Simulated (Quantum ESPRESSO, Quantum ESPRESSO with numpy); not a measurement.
## BaO2: |S| of electrons against n = N_ionised, fitted and tested on a withheld row

System: BaO2, 1 Ba and 2 O in the cell, space group Cmmm. Cell as run: a = 3.929, b = 3.929, c = 3.460 Å, angles 90.0, 90.0, 120.3°, 3 atoms. From the study “What limits the mobility in BaO2”.

Method: DFT LDA, scalar-relativistic, plane waves, GBRV ultrasoft pseudopotentials (Quantum ESPRESSO 7.5). Settings shared by all rows: cutoff 45 Ry, fixed occupations. The continuum model cannot tell whether a carrier traps itself on a few atoms, as holes do in many halides and oxides. Two models stand side by side: the polaron model dresses the carrier and counts polar modes alone, while the relaxation-time model keeps the bare mass and adds acoustic and impurity scattering, so their mobilities need not agree. Hellwarth's formula also reads low where kT is well under the phonon energy, by about 3kT/2ħω. These are closed-form models on parabolic, isotropic bands, good for trends.

Parabolic valleys; elastic rates added, polar scattering with in-scattering (Rode's ladder).

The table, with one value held back:

| n = N_ionised (cm⁻³) | \|S\| of electrons (μV/K) |
| --- | --- |
| 1.000e15 | 972 |
| 1.000e16 | ? |
| 1.000e17 | 576 |
| 1.000e18 | 380 |
| 1.000e19 | 198 |
| 1.000e20 | 73 |

Q: What |S| of electrons should the row at n = N_ionised = 1.000e16 cm⁻³ hold? Fit a suitable law to the other rows.

**Law.** For a non-degenerate semiconductor the Seebeck coefficient moves by (k/e) ln 10 = 198 μV/K for each decade of carriers, a straight line in log10 n. Only rows with |S| over 200 μV/K (a picked bound, near the onset of degeneracy) and past any maximum of |S| are used. In symbols, S = c0 + c1 log10 n, with |S| of electrons in μV/K.

**Fit.** Least squares on 3 rows: the means are 16.6667 for log10 n and 642.667 for the value; the sums about the means are Sxx = 4.66667 and Sxy = -921.333. So c1 = Sxy/Sxx = -197.43 and c0 = 642.667 − c1 × 16.6667 = 3933.14.

| n = N_ionised (cm⁻³) | log10 n | computed | fit | computed − fit |
| --- | --- | --- | --- | --- |
| 1.000e15 | 15 | 972 | 971.7 | 0.3 |
| 1.000e17 | 17 | 576 | 576.8 | -0.8 |
| 1.000e18 | 18 | 380 | 379.4 | 0.6 |

The slope is -197 μV/K a decade, 100 % of the non-degenerate 198.

**Prediction.** At n = N_ionised = 1.000e16 cm⁻³, log10 n = 16, so the law predicts 774.3 μV/K. The computed value is 774 μV/K, within one unit of its last digit of the prediction. The row lies between fitted rows, so this is an interpolation.

Measured cost of this study's runs, whether or not they are used above (LDA, BaO2, 3 atoms, cutoff 45 Ry), on shared hosts:

| program | run | k-mesh | dense mesh | hardware | runs | wall time |
| --- | --- | --- | --- | --- | --- | --- |
| Quantum ESPRESSO's pw.x | SCF | 6×6×6 | – | 4 MPI ranks of Arm Neoverse V2 | 1 | 6.6 s |
| Quantum ESPRESSO's pw.x | cell relaxation | 8×8×6 | – | 4 MPI ranks of Arm Neoverse V2 | 1 | 2.5 min |
| Quantum ESPRESSO's pw.x | SCF | 8×8×6 | – | 4 MPI ranks of Arm Neoverse V2 | 1 | 8.7 s |
| Quantum ESPRESSO's pw.x | states at fixed density | 12×12×12 | 12×12×12 | 4 MPI ranks of Arm Neoverse V2 | 1 | 19 s |
| Quantum ESPRESSO's pw.x | bands at fixed density | – | – | 4 MPI ranks of Arm Neoverse V2 | 10 | 1.2 to 16 s each |
| Quantum ESPRESSO's pw.x | relaxation of atoms | 6×6×6 | – | 4 MPI ranks of Arm Neoverse V2 | 8 | 7.4 to 18 s each |
| Quantum ESPRESSO's ph.x | phonons by linear response | 8×8×6 | – | 4 MPI ranks of Arm Neoverse V2 | 1 | 2.7 min |
| Quantum ESPRESSO's dynmat.x | zone-centre modes, IR and Raman | 8×8×6 | – | 1 thread of Arm Neoverse V2 | 3 | 0.47 s each |

Each time is that of one step. Some steps read the files of earlier runs, which need not all be listed here.

[Hosts, paths, dates, database ids (printed as entryN), source tags and the programs' standing remarks are cut or masked in the printed files.]
